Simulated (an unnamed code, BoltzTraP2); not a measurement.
# KLuS2: deformation potentials from strained cells

Aim: how do the band edges of KLuS2 move and split under small strains?

Calculated with the unnamed code; DFT PBEsol, scalar-relativistic, plane waves, PAW.

**1. Set-up**

It takes space group R-3m (No. 166, trigonal). The conventional cell has a = 3.949 Å, b = 3.949 Å, c = 21.871 Å, α = 90.00°, β = 90.00°, γ = 120.00°. K has 6 S at 3.15 Å nearest. Nearest to Lu lie 6 S at 2.71 Å. Nearest to S lie 3 Lu at 2.71 Å and 3 K at 3.15 Å. Farther neighbours and most contacts between anions are not listed.

**2. The cell as tabulated**

The cell keeps its given size, so that the results do not carry the functional's error in volume. The ions relax in it.

Contents of input.yaml:

```yaml
crystal:
  lattice:
    - [1.9745, 1.139978, 7.290333]
    - [-1.9745, 1.139978, 7.290333]
    - [0.0, -2.279956, 7.290333]
  atoms:
    - { symbol: K, position: [1.0, 0.0, 0.0] }
    - { symbol: Lu, position: [0.5, 0.5, 0.5] }
    - { symbol: S, position: [0.23369, 0.23369, 0.23369] }
    - { symbol: S, position: [0.76631, 0.76631, 0.76631] }
kpoints:
  mp_grid: { grid: [9, 9, 9] }
hamiltonian:
  xc: pbesol
scf:
  occupations: { method: gaussian, width: 0.02 }
output:
  forces: true
  stress: true
  eigenvalues: true
  populations: true
  write_density: true
  write_potential: true
  elf: true
  volumetric_format: npy
relax:
  adjacent_minimum: "off"
  f_tol: 0.001
  max_steps: 60
```

On the command line:

```
$ dft run input.yaml --threads 2 --pin off --max-ram 5120MiB --backend cpu --events-out ev --progress --plain --runs-dir out
```

Numbers of over 12 decimals in the logs are rounded to 6 here.

What it wrote:

```text
[...]
atoms:
    - { symbol: K, position: [1.000000, 0.0, 0.0] }
    - { symbol: Lu, position: [0.5, 0.5, 0.5] }
    - { symbol: S, position: [0.232645, 0.232645, 0.232645] }
    - { symbol: S, position: [0.767355, 0.767355, 0.767355] }
--- Löwdin populations: 4 sites ---
  site symbol       q [e]
     0      K      8.2651
     1     Lu     24.4349
     2      S      6.5798
     3      S      6.5798
  spilling = 0.003053 (of n_electrons = 46.000000)
[key lines of the parts left out:]
SCF converged after 4 iterations
Free energy (F): -17904.837125 eV
Fermi energy:    8.089046 eV
P = ⅓ Tr σ = -1.2946 GPa (-12.946 kbar)
```

Run time: 21 s. Hardware: 2 threads of Intel Xeon Platinum 8488C (Sapphire Rapids), shared host; peak memory 0.56 GiB; 41 s of CPU time.

The steps of the relaxation:

```csv
step,energy less that of the first step (eV),largest force component (eV/Å)
1,0.0000,0.2000
2,0.0007,0.2150
3,-0.0046,0.0001
4,-0.0046,0.0001
```

Relaxation step 2 was tried and not accepted.

Forces are held to the 12 operations that the run works with; a distortion that breaks them can't arise in this run.

The atoms that moved most (Å):

```csv
atom,dx,dy,dz,length
S4,0.000,0.000,0.023,0.023
S3,0.000,0.000,-0.023,0.023
```

The relaxed structure:

```xyz
4
Lattice="1.9745 1.1400 7.2903 -1.9745 1.1400 7.2903 0.0000 -2.2800 7.2903" Properties=species:S:1:pos:R:3 pbc="T T T"
K     1.9745    1.1400    7.2903
Lu    0.0000    0.0000   10.9355
S     0.0000    0.0000    5.0882
S     0.0000    0.0000   16.7828
```

This step gave:

| Quantity | Value |
| --- | --- |
| free energy | -17904.8371 eV |
| pressure | -1.295 GPa |
| energy per atom | -4476.2093 eV |
| volume per atom | 24.61 Å³ |
| VBM k | 0, 0, 0 |
| CBM k | 0.1111, -0.4444, -0.4444 |
| gap on the ground-state mesh | 2.223 eV |
| direct gap on the ground-state mesh | 3.069 eV |

The relaxation ends 1.1 meV an atom lower, with a largest force component of 1.3e-4 eV/Å.

**3. Effective masses**

The curvature is taken from levels at small steps around each extremum, in 13 directions and at two step lengths.

Contents of input.yaml:

```yaml
crystal:
  lattice:
    - [1.9744999078, 1.1399780533, 7.290333]
    - [-1.9744999078, 1.1399780533, 7.290333]
    - [0.0, -2.2799561065, 7.290333]
  atoms:
    - { symbol: K, position: [1.0, 0.0, 0.0] }
    - { symbol: Lu, position: [0.5, 0.5, 0.5] }
    - { symbol: S, position: [0.23264479, 0.23264479, 0.23264479] }
    - { symbol: S, position: [0.76735521, 0.76735521, 0.76735521] }
kpoints:
  mp_grid: { grid: [9, 9, 9] }
hamiltonian:
  xc: pbesol
scf:
  occupations: { method: gaussian, width: 0.01 }
  n_extra_bands: 10
output:
  eigenvalues: true
  eigenstates:
    kpoints:
      - [0.0, -0.5, -0.5]
      - [0.002514011, -0.502514011, -0.5]
      - [0.001451465, -0.498548535, -0.50290293]
      - [0.00928234, -0.49071766, -0.49071766]
      - [0.002804015, -0.500751334, -0.502052682]
      - [0.000751334, -0.502804015, -0.497947318]
      - [0.00834128, -0.495214069, -0.493436394]
      - [-0.004785931, -0.50834128, -0.506563606]
      [... 98 more points cut here ...]
checkpoint:
  read: start.run
  write: ck
  compress: false
  write_wavefunctions: false
  write_every: 100000
```

What it wrote:

```text
Warning: checkpoint.read: basis.xc_grid differs: saved 2, current 1 (points along each axis for each point of the dense box; where the key is left out runs that use forces, runs that use the stress, dielectric runs by a finite field, finite-displacement phonons, runs of phonons.displacement_patterns under a GGA or a meta-GGA, phonons by method: dfpt, dielectric runs by the response, runs on support functions, runs on [...]
[...]
--- Band table (eV; the first three rows and the last of 85) ---
  k-point 0: bands = [... 19 lower, 5.1919, 6.6474, 6.9777, 6.9777, 10.4142, 10.6115, 10.6115, 10.6535, ... 6 higher]
  k-point 1: bands = [... 19 lower, 5.2380, 6.3710, 6.6903, 6.8041, 10.4410, 10.6884, 10.8979, 11.1648, ... 6 higher]
  k-point 2: bands = [... 19 lower, 5.3418, 5.3723, 6.4536, 6.6020, 10.0950, 11.2198, 11.5165, 11.9059, ... 6 higher]
  k-point 84: bands = [... 19 lower, 5.2736, 6.1641, 6.4012, 6.7292, 10.3385, 10.9363, 11.0460, 11.7861, ... 6 higher]
[key lines of the parts left out:]
SCF converged after 2 iterations
Free energy (F): -17904.837168 eV
Fermi energy:    8.089127 eV
```

It took 7.6 s on 2 threads; peak memory 0.55 GiB; 15 s of CPU time.

This step gave:

- free energy: -17904.8372 eV
- gap: 2.194 eV
- least direct gap at the extrema: 3.062 eV

Principal masses from central differences at 0.008 and 0.03 1/Å; none where several bands meet, where no mass tensor could be fitted or where the gap at the point is too small for a parabola. Band extrema:

```csv
band,point,k1,k2,k3,valleys in the zone,degeneracy,E - E_VBM (eV),direct gap there (eV),m1 (m_e),m2 (m_e),m3 (m_e),DOS mass of one valley (m_e),conductivity mass (m_e),non-parabolicity (1/eV)
conduction,F,0,-0.5,-0.5,3,1,2.194,3.062,0.288,0.527,1.93,0.664,0.51,-
valence,Γ,0,0,0,1,2,0,3.437,-,-,-,-,-,-
```

The refined gap is 2.194 eV, 29 meV under the value on the ground-state mesh, which misses an extremum. Spin–orbit coupling is left out, and with these heavy atoms it can move the edges and change the masses.

**4. Strained cell: uniform, +0.5 %**

Uniform scaling of the cell gives the volume potentials and the stiffness against it.

The cell differs from the one that the last finished run ended in (a 7.639 → 7.677 Å, b 7.639 → 7.677 Å, c 7.639 → 7.677 Å).

Contents of input.yaml:

```yaml
crystal:
  lattice:
    - [1.9843724073, 1.1456779435, 7.326784665]
    - [-1.9843724073, 1.1456779435, 7.326784665]
    - [0.0, -2.291355887, 7.326784665]
  atoms:
    - { symbol: K, position: [1.0, 0.0, 0.0] }
    - { symbol: Lu, position: [0.5, 0.5, 0.5] }
    - { symbol: S, position: [0.23264479, 0.23264479, 0.23264479] }
    - { symbol: S, position: [0.76735521, 0.76735521, 0.76735521] }
kpoints:
  mp_grid: { grid: [6, 6, 6] }
hamiltonian:
  xc: pbesol
scf:
  occupations: { method: gaussian, width: 0.01 }
  n_extra_bands: 8
output:
  forces: true
  stress: true
  eigenvalues: true
  eigenstates:
    kpoints: [[0.0, 0.5, 0.5], [0.5, 0.0, 0.5], [0.5, 0.5, 0.0], [0.0, 0.0, 0.0]]
  write_potential: true
  volumetric_format: npy
relax:
  adjacent_minimum: "off"
  f_tol: 0.002
  max_steps: 30
```

What it wrote:

```text
[...]
Crystal: 4 atoms, lattice volume = 99.943 Å³
Basis set: ecut = 420 eV, 1987 PW (Γ), FFT grids on a1−a2, a2, −a2+a3, exchange–correlation on 54×108×54 points (8 copies of the dense FFT grid, shifted against one another)
Bands: 31, of which v1, the nominal top of the filled ones, is band 23 counted from 1 (22 counted from 0)
Symmetry: 12 space group operations
[...]
--- Relaxed structure (4 steps of the walk, 3 accepted, 0 SCFs on fresh bases) ---
  F+E_penalty+E_count = -17904.82021357 eV   max|allowed force component| = 1.512e-4 eV/Å
  atoms:
    - { symbol: K, position: [1.0, 5.551115123125783e-17, 0.0] }
    - { symbol: Lu, position: [0.5, 0.5, 0.500000] }
    - { symbol: S, position: [0.232210, 0.232210, 0.232210] }
    - { symbol: S, position: [0.767790, 0.767790, 0.767790] }
[key lines of the parts left out:]
SCF converged after 4 iterations
Free energy (F): -17904.820214 eV
Fermi energy:    7.924946 eV
P = ⅓ Tr σ = -1.9120 GPa (-19.120 kbar)
```

Wall time 10 s (2 threads); peak memory 0.51 GiB.

The steps of the relaxation:

```csv
step,energy less that of the first step (eV),largest force component (eV/Å)
1,0.0000,0.0815
2,0.0000,0.0841
3,-0.0008,0.0001
4,-0.0008,0.0002
```

Relaxation step 2 was tried and not accepted.

The run keeps the 12 symmetry operations that it works with, so distortions that break them were not tested.

The relaxed structure:

```xyz
4
Lattice="1.9844 1.1457 7.3268 -1.9844 1.1457 7.3268 0.0000 -2.2914 7.3268" Properties=species:S:1:pos:R:3 pbc="T T T"
K     1.9844    1.1457    7.3268
Lu    0.0000    0.0000   10.9902
S     0.0000    0.0000    5.1041
S     0.0000    0.0000   16.8763
```

From the run's Fermi level; bands 1 to 23 are filled. Levels at the listed points:

```csv
k1,k2,k3,band 21 (eV),band 22 (eV),band 23 (eV),band 24 (eV),band 25 (eV),band 26 (eV)
0,0.5,0.5,-2.696,-2.005,-1.985,1.118,3.583,4.121
0.5,0,0.5,-2.696,-2.005,-1.985,1.118,3.583,4.121
0.5,0.5,0,-2.696,-2.005,-1.985,1.118,3.583,4.121
0,0,0,-1.44,-1.118,-1.118,2.254,2.52,2.52
```

The pressure is -1.91 GPa.

From the first step to the last the energy fell by 0.001 eV, and the largest move was 0.010 Å (S3 and 1 other atom alike).

**5. Strained cell: uniform, -0.5 %**

The opposite sign, so that central differences cancel the even orders.

The cell differs from the one that the last finished run ended in (a 7.677 → 7.600 Å, b 7.677 → 7.600 Å, c 7.677 → 7.600 Å).

input.yaml: that of step 4 with these lines changed.

```diff
@@ -2,5 +2,5 @@
   lattice:
-    - [1.9843724073, 1.1456779435, 7.326784665]
-    - [-1.9843724073, 1.1456779435, 7.326784665]
-    - [0.0, -2.291355887, 7.326784665]
+    - [1.9646274082, 1.134278163, 7.253881335]
+    - [-1.9646274082, 1.134278163, 7.253881335]
+    - [0.0, -2.268556326, 7.253881335]
   atoms:
```

What it wrote:

```text
[...]
Crystal: 4 atoms, lattice volume = 96.989 Å³
Basis set: ecut = 420 eV, 1945 PW (Γ), FFT grids on a1−a2, a2, −a2+a3, exchange–correlation on 54×108×54 points (8 copies of the dense FFT grid, shifted against one another)
Bands: 31, of which v1, the nominal top of the filled ones, is band 23 counted from 1 (22 counted from 0)
Symmetry: 12 space group operations
[...]
--- Relaxed structure (4 steps of the walk, 3 accepted, 0 SCFs on fresh bases) ---
  F+E_penalty+E_count = -17904.84372865 eV   max|allowed force component| = 3.841e-4 eV/Å
  atoms:
    - { symbol: K, position: [1.0, 0.0, -5.551115123125783e-17] }
    - { symbol: Lu, position: [0.5, 0.5, 0.500000] }
    - { symbol: S, position: [0.233069, 0.233069, 0.233069] }
    - { symbol: S, position: [0.766931, 0.766931, 0.766931] }
[key lines of the parts left out:]
SCF converged after 4 iterations
Free energy (F): -17904.843729 eV
Fermi energy:    8.229081 eV
P = ⅓ Tr σ = -0.6022 GPa (-6.022 kbar)
```

Elapsed: 9 s, on 2 threads; peak memory 0.47 GiB.

Relaxation path:

```csv
step,energy less that of the first step (eV),largest force component (eV/Å)
1,0.0000,0.0841
2,0.0001,0.0911
3,-0.0008,0.0004
4,-0.0008,0.0004
```

Relaxation step 2 was tried and not accepted.

The run keeps the 12 symmetry operations that it works with, so distortions that break them were not tested.

The relaxed structure:

```
K Lu S
1.0
     1.96463    1.13428    7.25388
    -1.96463    1.13428    7.25388
     0.00000   -2.26856    7.25388
K Lu S
1 1 2
Direct
  0.00000 0.00000 0.00000
  0.50000 0.50000 0.50000
  0.23307 0.23307 0.23307
  0.76693 0.76693 0.76693
```

From the run's Fermi level; bands 1 to 23 are filled. Levels at the listed points:

```csv
k1,k2,k3,band 21 (eV),band 22 (eV),band 23 (eV),band 24 (eV),band 25 (eV),band 26 (eV)
0,0.5,0.5,-2.716,-1.999,-1.943,1.074,3.734,4.219
0.5,0,0.5,-2.716,-1.999,-1.943,1.074,3.734,4.219
0.5,0.5,0,-2.716,-1.999,-1.943,1.074,3.734,4.219
0,0,0,-1.413,-1.074,-1.074,2.413,2.552,2.552
```

The pressure is -0.60 GPa.

First to last step the energy falls by 0.001 eV; the largest move, 0.009 Å, is that of S4 and 1 other atom alike.

**6. Strained cell: along x, +0.5 %**

A stretch along x gives the potentials and stresses for that axis.

input.yaml: that of step 5 with these lines changed.

```diff
@@ -2,5 +2,5 @@
   lattice:
-    - [1.9646274082, 1.134278163, 7.253881335]
-    - [-1.9646274082, 1.134278163, 7.253881335]
-    - [0.0, -2.268556326, 7.253881335]
+    - [1.9843724073, 1.1399780533, 7.290333]
+    - [-1.9843724073, 1.1399780533, 7.290333]
+    - [0.0, -2.2799561065, 7.290333]
   atoms:
```

What it wrote:

```text
[...]
Crystal: 4 atoms, lattice volume = 98.951 Å³
Basis set: ecut = 420 eV, 1979 PW (Γ), FFT grids on a1−a2, a2, −a2+a3, exchange–correlation on 54×108×54 points (8 copies of the dense FFT grid, shifted against one another)
Bands: 31, of which v1, the nominal top of the filled ones, is band 23 counted from 1 (22 counted from 0)
Symmetry: 4 space group operations
[...]
--- Relaxed structure (4 steps of the walk, 4 accepted, 0 SCFs on fresh bases) ---
  F+E_penalty+E_count = -17904.83008214 eV   max|allowed force component| = 7.806e-4 eV/Å
  atoms:
    - { symbol: K, position: [1.0, -1.1102230246251565e-16, 0.0] }
    - { symbol: Lu, position: [0.5, 0.5, 0.5] }
    - { symbol: S, position: [0.232335, 0.232335, 0.232870] }
    - { symbol: S, position: [0.767665, 0.767665, 0.767130] }
[key lines of the parts left out:]
SCF converged after 2 iterations
Free energy (F): -17904.830082 eV
Fermi energy:    8.025589 eV
P = ⅓ Tr σ = -1.5055 GPa (-15.055 kbar)
```

It took 18 s on 2 threads; peak memory 0.56 GiB; 35 s of CPU time.

No atom moved by 0.005 Å in the relaxation.

From the run's Fermi level; bands 1 to 23 are filled. Levels at the listed points:

```csv
k1,k2,k3,band 21 (eV),band 22 (eV),band 23 (eV),band 24 (eV),band 25 (eV),band 26 (eV)
0,0.5,0.5,-2.698,-2.004,-1.97,1.104,3.62,4.156
0.5,0,0.5,-2.698,-2.004,-1.97,1.104,3.62,4.156
0.5,0.5,0,-2.723,-1.998,-1.995,1.1,3.628,4.148
0,0,0,-1.427,-1.121,-1.1,2.319,2.504,2.542
```

**7. Strained cell: along x, -0.5 %**

The same strain reversed: the difference of the two runs gives the linear term.

input.yaml: that of step 6 with these lines changed.

```diff
@@ -2,4 +2,4 @@
   lattice:
-    - [1.9843724073, 1.1399780533, 7.290333]
-    - [-1.9843724073, 1.1399780533, 7.290333]
+    - [1.9646274082, 1.1399780533, 7.290333]
+    - [-1.9646274082, 1.1399780533, 7.290333]
     - [0.0, -2.2799561065, 7.290333]
```

What it wrote:

```text
[...]
Crystal: 4 atoms, lattice volume = 97.966 Å³
Basis set: ecut = 420 eV, 1963 PW (Γ), FFT grids on a1−a2, a2, −a2+a3, exchange–correlation on 54×108×54 points (8 copies of the dense FFT grid, shifted against one another)
Bands: 31, of which v1, the nominal top of the filled ones, is band 23 counted from 1 (22 counted from 0)
Symmetry: 4 space group operations
[...]
--- Relaxed structure (3 steps of the walk, 2 accepted, 0 SCFs on fresh bases) ---
  F+E_penalty+E_count = -17904.83856773 eV   max|allowed force component| = 1.305e-3 eV/Å
  atoms:
    - { symbol: K, position: [1.000000, -5.551115123125783e-17, 0.0] }
    - { symbol: Lu, position: [0.500000, 0.500000, 0.5] }
    - { symbol: S, position: [0.232936, 0.232936, 0.232423] }
    - { symbol: S, position: [0.767064, 0.767064, 0.767577] }
[key lines of the parts left out:]
SCF converged after 5 iterations
Free energy (F): -17904.838568 eV
Fermi energy:    8.134843 eV
P = ⅓ Tr σ = -1.0478 GPa (-10.478 kbar)
```

It took 14 s on 2 threads; peak memory 0.57 GiB; 28 s of CPU time.

No atom moved by 0.005 Å in the relaxation.

From the run's Fermi level; bands 1 to 23 are filled. Levels at the listed points:

```csv
k1,k2,k3,band 21 (eV),band 22 (eV),band 23 (eV),band 24 (eV),band 25 (eV),band 26 (eV)
0,0.5,0.5,-2.721,-2.01,-1.968,1.08,3.685,4.175
0.5,0,0.5,-2.721,-2.01,-1.968,1.08,3.685,4.175
0.5,0.5,0,-2.697,-2.019,-1.939,1.083,3.679,4.184
0,0,0,-1.435,-1.101,-1.08,2.343,2.52,2.559
```

(Part 1 of 2 ends here.)

[Launcher and loader lines and one remark on files are left out of these logs.]

[Logs are printed without paths, hosts, clocks, repeated set-up lines and the standing remarks that a program may print on its own settings, such as how far it seeks lower states.]

[Hosts, paths, dates, database ids (printed as entryN), source tags and the programs' standing remarks are cut or masked in the printed files.]
